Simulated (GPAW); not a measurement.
# PRu: which magnetic order is lowest

Aim: find out whether PRu carries moments, and which collinear order costs least.

Calculated with GPAW 26.7.0; PBE; plane waves with GPAW's PAW setups, scalar-relativistic.

## 1. The structure

It takes space group Pnma (No. 62, orthorhombic). The conventional cell has a = 5.533 Å, b = 3.185 Å, c = 6.131 Å, α = 90.00°, β = 90.00°, γ = 90.00°. P has 6 Ru at 2.33 to 2.55 Å nearest. Nearest to Ru lie 6 P at 2.33 to 2.55 Å. Farther neighbours are not listed.

The cell comes from a database of computed structures and need not be the stable phase.

## 2. Run 1 (ferro ++++)

The parallel start comes first: it fits the smallest cell, keeps the most symmetry and shows whether parallel moments form.

order1.py reads:

```python
import json
import numpy as np
from ase import Atoms
from ase.parallel import paropen, parprint
from gpaw import GPAW

atoms = Atoms(['P', 'P', 'P', 'P', 'Ru', 'Ru', 'Ru', 'Ru'],
    cell=[[5.53338699, 0.0, 0.0],
         [0.0, 3.18493435, 0.0],
         [0.0, 0.0, 6.13126279]],
    scaled_positions=[[0.68971157, 0.25, 0.06585528],
         [0.31028843, 0.75, 0.93414472],
         [0.18971157, 0.25, 0.43414472],
         [0.81028843, 0.75, 0.56585528],
         [0.48605919, 0.25, 0.70712388],
         [0.51394081, 0.75, 0.29287612],
         [0.98605919, 0.25, 0.79287612],
         [0.01394081, 0.75, 0.20712388]],
    pbc=True,
    magmoms=[0.0, 0.0, 0.0, 0.0, 1.5, 1.5, 1.5, 1.5])
atoms.calc = GPAW(mode={'name': 'pw', 'ecut': 550},
    xc='PBE',
    kpts={'size': (6, 10, 6), 'gamma': True},
    occupations={'name': 'fermi-dirac', 'width': 0.05},
    convergence={'density': 1e-05, 'energy': 1e-05},
    maxiter=200,
    symmetry={'tolerance': 1e-4},
    txt='order1.txt')
e = atoms.get_potential_energy(force_consistent=True)
res = {'free_energy': e, 'energy_sigma0': atoms.get_potential_energy(), 'fermi_energy': atoms.calc.get_fermi_level()}
res['moments'] = atoms.get_magnetic_moments().tolist()
res['total'] = atoms.get_magnetic_moment()
parprint('site moments (muB):', np.round(res['moments'], 3))
parprint(f"total moment: {res['total']:.3f} muB")
parprint(f'free energy: {e:.6f} eV')
atoms.calc.write('order1.gpw')
with paropen('results.json', 'w') as f:
    json.dump(res, f)
```

The run is started by

```
$ OMP_NUM_THREADS=1 mpirun -n 4 gpaw python order1.py > order1.log
```

The next run changes these lines of the input before it:

```diff
@@ -19,3 +19,3 @@
     pbc=True,
-    magmoms=[0.0, 0.0, 0.0, 0.0, 1.5, 1.5, 1.5, 1.5])
+    magmoms=[0.0, 0.0, 0.0, 0.0, 1.5, -1.5, 1.5, -1.5])
 atoms.calc = GPAW(mode={'name': 'pw', 'ecut': 550},
@@ -27,3 +27,3 @@
     symmetry={'tolerance': 1e-4},
-    txt='order1.txt')
+    txt='order2.txt')
 e = atoms.get_potential_energy(force_consistent=True)
@@ -35,3 +35,3 @@
 parprint(f'free energy: {e:.6f} eV')
-atoms.calc.write('order1.gpw')
+atoms.calc.write('order2.gpw')
 with paropen('results.json', 'w') as f:
```

The next run changes these lines of the input before it:

```diff
@@ -18,4 +18,3 @@
          [0.01394081, 0.75, 0.20712388]],
-    pbc=True,
-    magmoms=[0.0, 0.0, 0.0, 0.0, 1.5, -1.5, 1.5, -1.5])
+    pbc=True)
 atoms.calc = GPAW(mode={'name': 'pw', 'ecut': 550},
@@ -27,11 +26,7 @@
     symmetry={'tolerance': 1e-4},
-    txt='order2.txt')
+    txt='nospin.txt')
 e = atoms.get_potential_energy(force_consistent=True)
 res = {'free_energy': e, 'energy_sigma0': atoms.get_potential_energy(), 'fermi_energy': atoms.calc.get_fermi_level()}
-res['moments'] = atoms.get_magnetic_moments().tolist()
-res['total'] = atoms.get_magnetic_moment()
-parprint('site moments (muB):', np.round(res['moments'], 3))
-parprint(f"total moment: {res['total']:.3f} muB")
 parprint(f'free energy: {e:.6f} eV')
-atoms.calc.write('order2.gpw')
+atoms.calc.write('nospin.gpw')
 with paropen('results.json', 'w') as f:
```

What does the calculation give for the largest site moment?

The lowest state found is weakly magnetic, reached from the start antiferro +-+-, with moments up to 0.132 μB. The two lowest states lie so close that the mesh, the functional or spin–orbit coupling could swap them. Spin polarisation gains little.

| Quantity | Value |
| --- | --- |
| lowest state found | weakly magnetic (started as antiferro +-+-) |
| largest site moment | 0.132 μB |
| next state | non-magnetic, 0.526 meV a seeded atom higher |
| energy gained by spin polarisation | 0.526 meV a seeded atom |

1 start left the typed pattern (a sign turned or a seeded moment died), so such an energy belongs to the state reached, not the one typed. This is the lowest of 3 finished starts, no proof of the ground state.

Measured cost of this study's runs, whether or not they are used above (GPAW, whole script, PBE, PRu, 8 atoms, k-mesh 6×10×6, cutoff 550 eV): 3 runs, 3.5 to 11 min each, on 4 MPI ranks of Arm Neoverse V1, shared host.

[Logs and program files are shortened in this print: banners, set-up blocks, solver, clock and traceback lines can be left out without a mark of their own.]

[Logs are printed without paths, hosts, clocks, repeated set-up lines and the standing remarks that a program may print on its own settings, such as how far it seeks lower states.]

[Hosts, paths, dates, database ids (printed as entryN), source tags and the programs' standing remarks are cut or masked in the printed files.]

[Where a cell is said to come from a database of computed structures, the database is the Materials Project.]
